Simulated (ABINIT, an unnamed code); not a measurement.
# KTaO3 (Pm-3m): response to strain, field and displacements

Wanted: the second derivatives of the energy of KTaO3 (Pm-3m) by strain, field and displacement.

Method: DFT LDA, scalar-relativistic, plane waves, PseudoDojo norm-conserving pseudopotentials, in ABINIT 10.8.3.

### 1. Set-up

Symmetry: Pm-3m, No. 221, cubic system. Conventional cell: a = 3.988 Å, b = 3.988 Å, c = 3.988 Å, α = 90.00°, β = 90.00°, γ = 90.00°. Nearest to K lie 12 O at 2.82 Å. Ta has 6 O at 1.99 Å nearest. Nearest to O lie 2 Ta at 1.99 Å and 4 K at 2.82 Å. Farther neighbours and most contacts between anions are not listed.

### 2. A probe with smearing

A first run with smearing and empty bands tells whether the crystal has a gap, which decides between fixed occupations and smearing later on.

probe.abi reads:

```
# ground state
tolvrs 1.0d-08
prtden 1
prtwf 1

# basis, mesh and filling
ecut 44.0
ecutsm 3.0
ngkpt 4 4 4
nshiftk 1
shiftk 0.0 0.0 0.0
istwfk *1
occopt 7
tsmear 0.005
nband 29
nstep 100
diemac 9.0
prtebands 0
prtgsr 0
useylm 1

# cell and atoms
acell 3*1.0 Angstrom
rprim 
    3.9883 0.0 0.0
    0.0 3.9883 0.0
    0.0 0.0 3.9883
ntypat 3
znucl 19 73 8
natom 5
typat 1 2 3 3 3
xred 
    0.5 0.5 0.5
    0.0 0.0 0.0
    0.5 0.0 0.0
    0.0 0.5 0.0
    0.0 0.0 0.5
pp_dirpath "./pseudo"
pseudos "K.upf, Ta.upf, O.upf"
```

The run is started by

```
> OMP_NUM_THREADS=1 mpirun -n 10 abinit probe.abi > probe.log
```

Numbers of over 12 decimals in the logs are rounded to 6 here.

probe.abo, the main output file:

```text
[banners, grids, parts of the stress and lines that vanish by symmetry left out]
- input  file    -> probe.abi
- output file    -> probe.abo
- root for input  files -> probei
[...]
Symmetries : space group Pm -3 m (#221); Bravais cP (primitive cubic)
[...]
mpw =        6031          nfft =      110592          nkpt =          10
[...]
== DATASET  1 ==================================================================
[...]
cutoff_energies: {ecut:  44.0, pawecutdg:  -1.0, }
[...]
ETOT  1  -144.35495234999    -1.444E+02 1.216E-01 1.982E+03
 ETOT  2  -142.96499717313     1.390E+00 2.112E-02 7.553E+03
 ETOT  3  -144.86253381104    -1.898E+00 1.876E-02 1.267E+02
 ETOT  4  -144.88015023347    -1.762E-02 9.438E-03 4.043E+01
 ETOT  5  -144.88484204077    -4.692E-03 1.721E-03 5.826E+00
[...]
ETOT 10  -144.88628421809    -1.145E-10 5.473E-04 5.247E-08
 ETOT 11  -144.88628421810    -1.293E-11 1.706E-03 1.811E-09
 At SCF step   11       vres2   =  1.81E-09 < tolvrs=  1.00E-08 =>converged.
[...]
sigma(1 1)=  2.57351891E-04  sigma(3 2)=  0.00000000E+00
  sigma(2 2)=  2.57351891E-04  sigma(3 1)=  0.00000000E+00
  sigma(3 3)=  2.57351891E-04  sigma(2 1)=  0.00000000E+00
[...]
convergence: {deltae: -1.293E-11, res2:  1.811E-09, residm:  1.706E-03, diffor: null, }
etotal    :  -1.44886284E+02
[...]
sigma(1 1)=  2.57351891E-04  sigma(3 2)=  0.00000000E+00
  sigma(2 2)=  2.57351891E-04  sigma(3 1)=  0.00000000E+00
  sigma(3 3)=  2.57351891E-04  sigma(2 1)=  0.00000000E+00
[...]
- sigma(1 1)=  7.57155403E+00  sigma(3 2)=  0.00000000E+00
- sigma(2 2)=  7.57155403E+00  sigma(3 1)=  0.00000000E+00
- sigma(3 3)=  7.57155403E+00  sigma(2 1)=  0.00000000E+00
[...]
fcart     -0.0000000000E+00 -0.0000000000E+00 -0.0000000000E+00
           strten      2.5735189069E-04  2.5735189069E-04  2.5735189069E-04
================================================================================

[key lines of the parts left out:]
pressure_GPa:  -7.5716E+00
```

The job ended after 9.9 s (10 MPI ranks of Arm Neoverse V2, shared host).

Numbers from this step:

| Property | Result |
| --- | --- |
| volume per atom | 12.69 Å³ |
| pressure | -7.572 GPa |
| gap on the k-mesh | 2.071 eV |

A gap of 2.1 eV opens on this mesh, so the crystal is taken as an insulator.

### 3. Relaxation

The harmonic expansion needs vanishing forces, and a free crystal bears no stress, so cell and atoms are brought to rest. Stress is more sensitive to the basis than forces are: the last 3 Ha under the cutoff are smoothed with ecutsm.

relax.abi reads:

```
# relaxation
ionmov 2
optcell 2
dilatmx 1.08
ntime 40
tolmxf 1.0d-05
tolvrs 1.0d-14
prtwf 0
prtden 0
chksymtnons 0

# basis, mesh and filling
ecut 44.0
ecutsm 3.0
ngkpt 6 6 6
nshiftk 1
shiftk 0.0 0.0 0.0
istwfk *1
occopt 1
nband 20
nstep 100
diemac 9.0
prtebands 0
prtgsr 0
useylm 1

# cell and atoms
acell 3*1.0 Angstrom
rprim 
    3.9883 0.0 0.0
    0.0 3.9883 0.0
    0.0 0.0 3.9883
ntypat 3
znucl 19 73 8
natom 5
typat 1 2 3 3 3
xred 
    0.5 0.5 0.5
    0.0 0.0 0.0
    0.5 0.0 0.0
    0.0 0.5 0.0
    0.0 0.0 0.5
pp_dirpath "./pseudo"
pseudos "K.upf, Ta.upf, O.upf"
```

The run is started by

```
> OMP_NUM_THREADS=1 mpirun -n 16 abinit relax.abi > relax.log
```

relax.abo, the main output file:

```text
[banners, grids, parts of the stress and lines that vanish by symmetry left out]
- input  file    -> relax.abi
- output file    -> relax.abo
- root for input  files -> relaxi
[...]
Symmetries : space group Pm -3 m (#221); Bravais cP (primitive cubic)
[...]
mpw =        7571          nfft =      125000          nkpt =          20
[...]
== DATASET  1 ==================================================================
[...]
-    --> not optimal distribution: autoparal keyword recommended in input file <--
[...]
cutoff_energies: {ecut:  44.0, pawecutdg:  -1.0, }
[...]
ETOT  1  -144.40826721957    -1.444E+02 2.526E-01 1.227E+03
 ETOT  2  -144.42405315947    -1.579E-02 3.146E-02 1.842E+03
 ETOT  3  -144.85118094818    -4.271E-01 9.970E-02 1.901E+02
 ETOT  4  -144.87751360334    -2.633E-02 2.382E-03 5.368E+01
 ETOT  5  -144.88702797291    -9.514E-03 1.806E-04 6.135E-01
[...]
At SCF step   17       vres2   =  3.03E-15 < tolvrs=  1.00E-14 =>converged.
[...]
sigma(1 1)=  2.58505223E-04  sigma(3 2)=  0.00000000E+00
  sigma(2 2)=  2.58505223E-04  sigma(3 1)=  0.00000000E+00
  sigma(3 3)=  2.58505223E-04  sigma(2 1)=  0.00000000E+00
[...]
convergence: {deltae: -2.984E-12, res2:  3.034E-15, residm:  5.060E-14, diffor: null, }
etotal    :  -1.44887169E+02
[...]
ETOT  1  -144.87879898861    -1.449E+02 5.824E-04 1.197E+02
[...]
At SCF step   15       vres2   =  2.12E-15 < tolvrs=  1.00E-14 =>converged.
[...]
sigma(1 1)=  1.02723464E-04  sigma(3 2)=  0.00000000E+00
  sigma(2 2)=  1.02723464E-04  sigma(3 1)=  0.00000000E+00
  sigma(3 3)=  1.02723464E-04  sigma(2 1)=  0.00000000E+00
[...]
convergence: {deltae:  4.292E-12, res2:  2.120E-15, residm:  3.678E-18, diffor: null, }
etotal    :  -1.44888971E+02
[...]
ETOT  1  -144.88508422020    -1.449E+02 1.044E-02 4.956E+01
[...]
At SCF step   15       vres2   =  2.62E-15 < tolvrs=  1.00E-14 =>converged.
[...]
sigma(1 1)= -5.75764999E-06  sigma(3 2)=  0.00000000E+00
  sigma(2 2)= -5.75764999E-06  sigma(3 1)=  0.00000000E+00
  sigma(3 3)= -5.75764999E-06  sigma(2 1)=  0.00000000E+00
[...]
convergence: {deltae: -1.364E-12, res2:  2.620E-15, residm:  1.756E-18, diffor: null, }
etotal    :  -1.44889275E+02
[...]
ETOT  1  -144.88926415640    -1.449E+02 6.873E-10 1.404E-01
[...]
At SCF step   12       vres2   =  6.11E-15 < tolvrs=  1.00E-14 =>converged.
[...]
sigma(1 1)=  1.14101055E-07  sigma(3 2)=  0.00000000E+00
  sigma(2 2)=  1.14101055E-07  sigma(3 1)=  0.00000000E+00
  sigma(3 3)=  1.14101055E-07  sigma(2 1)=  0.00000000E+00
[...]
convergence: {deltae: -2.842E-13, res2:  6.111E-15, residm:  2.875E-17, diffor: null, }
etotal    :  -1.44889276E+02
[...]
ETOT  1  -144.88927618767    -1.449E+02 5.927E-12 5.300E-05
[...]
ETOT  9  -144.88927619221    -2.359E-12 7.960E-18 1.543E-14
 ETOT 10  -144.88927619222    -7.560E-12 5.237E-19 5.930E-16
 At SCF step   10       vres2   =  5.93E-16 < tolvrs=  1.00E-14 =>converged.
[...]
sigma(1 1)=  1.19458944E-10  sigma(3 2)=  0.00000000E+00
  sigma(2 2)=  1.19458946E-10  sigma(3 1)=  0.00000000E+00
  sigma(3 3)=  1.19458950E-10  sigma(2 1)=  0.00000000E+00
[...]
convergence: {deltae: -7.560E-12, res2:  5.930E-16, residm:  5.237E-19, diffor: null, }
etotal    :  -1.44889276E+02
[...]
At Broyd/MD step   5, gradients are converged :
[...]
sigma(1 1)=  1.19458944E-10  sigma(3 2)=  0.00000000E+00
  sigma(2 2)=  1.19458946E-10  sigma(3 1)=  0.00000000E+00
  sigma(3 3)=  1.19458950E-10  sigma(2 1)=  0.00000000E+00
[...]
- sigma(1 1)=  3.51460349E-06  sigma(3 2)=  0.00000000E+00
- sigma(2 2)=  3.51460354E-06  sigma(3 1)=  0.00000000E+00
- sigma(3 3)=  3.51460364E-06  sigma(2 1)=  0.00000000E+00
[...]
fcart     -0.0000000000E+00 -0.0000000000E+00 -0.0000000000E+00
           strten      1.1945894447E-10  1.1945894621E-10  1.1945894968E-10
================================================================================

[key lines of the parts left out:]
pressure_GPa:  -3.5146E-06
Total energy (etotal) [Ha]= -1.44889276192216E+02
```

Wall time 67 s (16 MPI ranks).

The steps of the relaxation:

| step | energy less that of the first step (eV) | largest force (eV/Å) | volume (Å³) |
| --- | --- | --- | --- |
| 1 | 0.0000 | 0.0000 | 63.44 |
| 2 | -0.0490 | 0.0000 | 61.98 |
| 3 | -0.0573 | 0.0000 | 61.06 |
| 4 | -0.0573 | 0.0000 | 61.11 |
| 5 | -0.0573 | 0.0000 | 61.10 |

| conventional cell, symmetrised | before | after | change |
| --- | --- | --- | --- |
| a (Å) | 3.988 | 3.939 | -1.2 % |
| b (Å) | 3.988 | 3.939 | -1.2 % |
| c (Å) | 3.988 | 3.939 | -1.2 % |
| volume (Å³/atom) | 12.69 | 12.22 | -3.7 % |

Read from the output:

```yaml
volume_per_atom: 12.22 Å³
pressure: -3.51e-6 GPa
```

The volume changes by -3.7 % in this run and stands -3.7 % from the first cell.

### 4. Self-consistent run for the response

First-order wavefunctions inherit every error of the ground state, hence the very tight tolvrs. The mesh is shifted off Γ, since shifted meshes converge sums over the zone faster. ecutsm smooths the kinetic energy at the cutoff, which the strain response needs since the basis changes with the cell.

gs.abi reads:

```
# ground state
tolvrs 1.0d-16
prtden 1
prtwf 1

# basis, mesh and filling
ecut 44.0
ecutsm 3.0
ngkpt 6 6 6
nshiftk 1
shiftk 0.5 0.5 0.5
istwfk *1
occopt 1
nband 20
nstep 100
diemac 9.0
prtebands 0
prtgsr 0
useylm 1

# cell and atoms
acell 3*1.0 Angstrom
rprim 
    3.938751397 0.0 0.0
    0.0 3.938751397 0.0
    0.0 0.0 3.938751397
ntypat 3
znucl 19 73 8
natom 5
typat 1 2 3 3 3
xred 
    0.5 0.5 0.5
    0.0 0.0 0.0
    0.5 0.0 0.0
    0.0 0.5 0.0
    0.0 0.0 0.5
pp_dirpath "./pseudo"
pseudos "K.upf, Ta.upf, O.upf"
```

The run is started by

```
> OMP_NUM_THREADS=1 mpirun -n 16 abinit gs.abi > gs.log
```

gs.abo, the main output file:

```text
[banners, grids, parts of the stress and lines that vanish by symmetry left out]
- input  file    -> gs.abi
- output file    -> gs.abo
- root for input  files -> gsi
[...]
Symmetries : space group Pm -3 m (#221); Bravais cP (primitive cubic)
[...]
mpw =        5768          nfft =      110592          nkpt =          10
[...]
== DATASET  1 ==================================================================
[...]
-    --> not optimal distribution: autoparal keyword recommended in input file <--
[...]
cutoff_energies: {ecut:  44.0, pawecutdg:  -1.0, }
[...]
ETOT  1  -144.45803548099    -1.445E+02 2.674E-01 1.239E+03
 ETOT  2  -144.31260348124     1.454E-01 7.572E-02 2.144E+03
 ETOT  3  -144.86283208670    -5.502E-01 2.153E-02 1.304E+02
 ETOT  4  -144.88380975720    -2.098E-02 7.243E-04 2.884E+01
 ETOT  5  -144.88917439372    -5.365E-03 3.542E-05 6.933E-01
[...]
ETOT 18  -144.88935059624     2.217E-12 1.244E-17 6.334E-16
 ETOT 19  -144.88935059624    -6.082E-12 3.333E-18 2.628E-18
 At SCF step   19       vres2   =  2.63E-18 < tolvrs=  1.00E-16 =>converged.
[...]
sigma(1 1)=  7.48642447E-08  sigma(3 2)=  0.00000000E+00
  sigma(2 2)=  7.48642447E-08  sigma(3 1)=  0.00000000E+00
  sigma(3 3)=  7.48642447E-08  sigma(2 1)=  0.00000000E+00
[...]
convergence: {deltae: -6.082E-12, res2:  2.628E-18, residm:  3.333E-18, diffor: null, }
etotal    :  -1.44889351E+02
[...]
sigma(1 1)=  7.48642447E-08  sigma(3 2)=  0.00000000E+00
  sigma(2 2)=  7.48642447E-08  sigma(3 1)=  0.00000000E+00
  sigma(3 3)=  7.48642447E-08  sigma(2 1)=  0.00000000E+00
[...]
- sigma(1 1)=  2.20258212E-03  sigma(3 2)=  0.00000000E+00
- sigma(2 2)=  2.20258212E-03  sigma(3 1)=  0.00000000E+00
- sigma(3 3)=  2.20258212E-03  sigma(2 1)=  0.00000000E+00
[...]
fcart     -0.0000000000E+00 -0.0000000000E+00 -0.0000000000E+00
           strten      7.4864244680E-08  7.4864244679E-08  7.4864244672E-08
================================================================================

[key lines of the parts left out:]
pressure_GPa:  -2.2026E-03
```

Wall time 9.7 s (16 MPI ranks); 2.6 min of CPU time.

This step gave:

```
pressure : -0.002203 GPa
```

The cell stands at -0.0022 GPa, close enough for phonons.

### 5. The gap at rest

Empty bands on the ground state's density check that the gap assumed so far is there in this cell.

gap.abi reads:

```
# empty bands on the ground state's density
iscf -2
getden_filepath "gso_DEN"
tolwfr 1.0d-12
nbdbuf 2
prtwf 0

# basis, mesh and filling
ecut 44.0
ecutsm 3.0
ngkpt 6 6 6
nshiftk 1
shiftk 0.0 0.0 0.0
istwfk *1
occopt 1
nband 24
nstep 100
diemac 9.0
prtebands 0
prtgsr 0
useylm 1

# cell and atoms
acell 3*1.0 Angstrom
rprim 
    3.938751397 0.0 0.0
    0.0 3.938751397 0.0
    0.0 0.0 3.938751397
ntypat 3
znucl 19 73 8
natom 5
typat 1 2 3 3 3
xred 
    0.5 0.5 0.5
    0.0 0.0 0.0
    0.5 0.0 0.0
    0.0 0.5 0.0
    0.0 0.0 0.5
pp_dirpath "./pseudo"
pseudos "K.upf, Ta.upf, O.upf"
```

The run is started by

```
> OMP_NUM_THREADS=1 mpirun -n 16 abinit gap.abi > gap.log
```

gap.abo, the main output file:

```text
[banners, grids, parts of the stress and lines that vanish by symmetry left out]
- input  file    -> gap.abi
- output file    -> gap.abo
- root for input  files -> gapi
[...]
Symmetries : space group Pm -3 m (#221); Bravais cP (primitive cubic)
[...]
mpw =        5832          nfft =      110592          nkpt =          20
[...]
== DATASET  1 ==================================================================
[...]
-    --> not optimal distribution: autoparal keyword recommended in input file <--
[...]
cutoff_energies: {ecut:  44.0, pawecutdg:  -1.0, }
[...]
-outvars: echo values of variables after computation
            acell      1.8897261259E+00  1.8897261259E+00  1.8897261259E+00 Bohr
================================================================================
```

It took 9.4 s on 16 MPI ranks.

This step gave:

* gap on the k-mesh: 2.167 eV

In this cell the gap on the mesh is 2.2 eV, indirect (smallest direct 2.8 eV), so fixed occupations hold.

(Part 1 of 4 ends here.)

[Host names and launcher messages were left out of these logs when they were recorded.]

[Logs are printed without paths, hosts, clocks, repeated set-up lines and the standing remarks that a program may print on its own settings, such as how far it seeks lower states.]

[Hosts, paths, dates, database ids (printed as entryN), source tags and the programs' standing remarks are cut or masked in the printed files.]
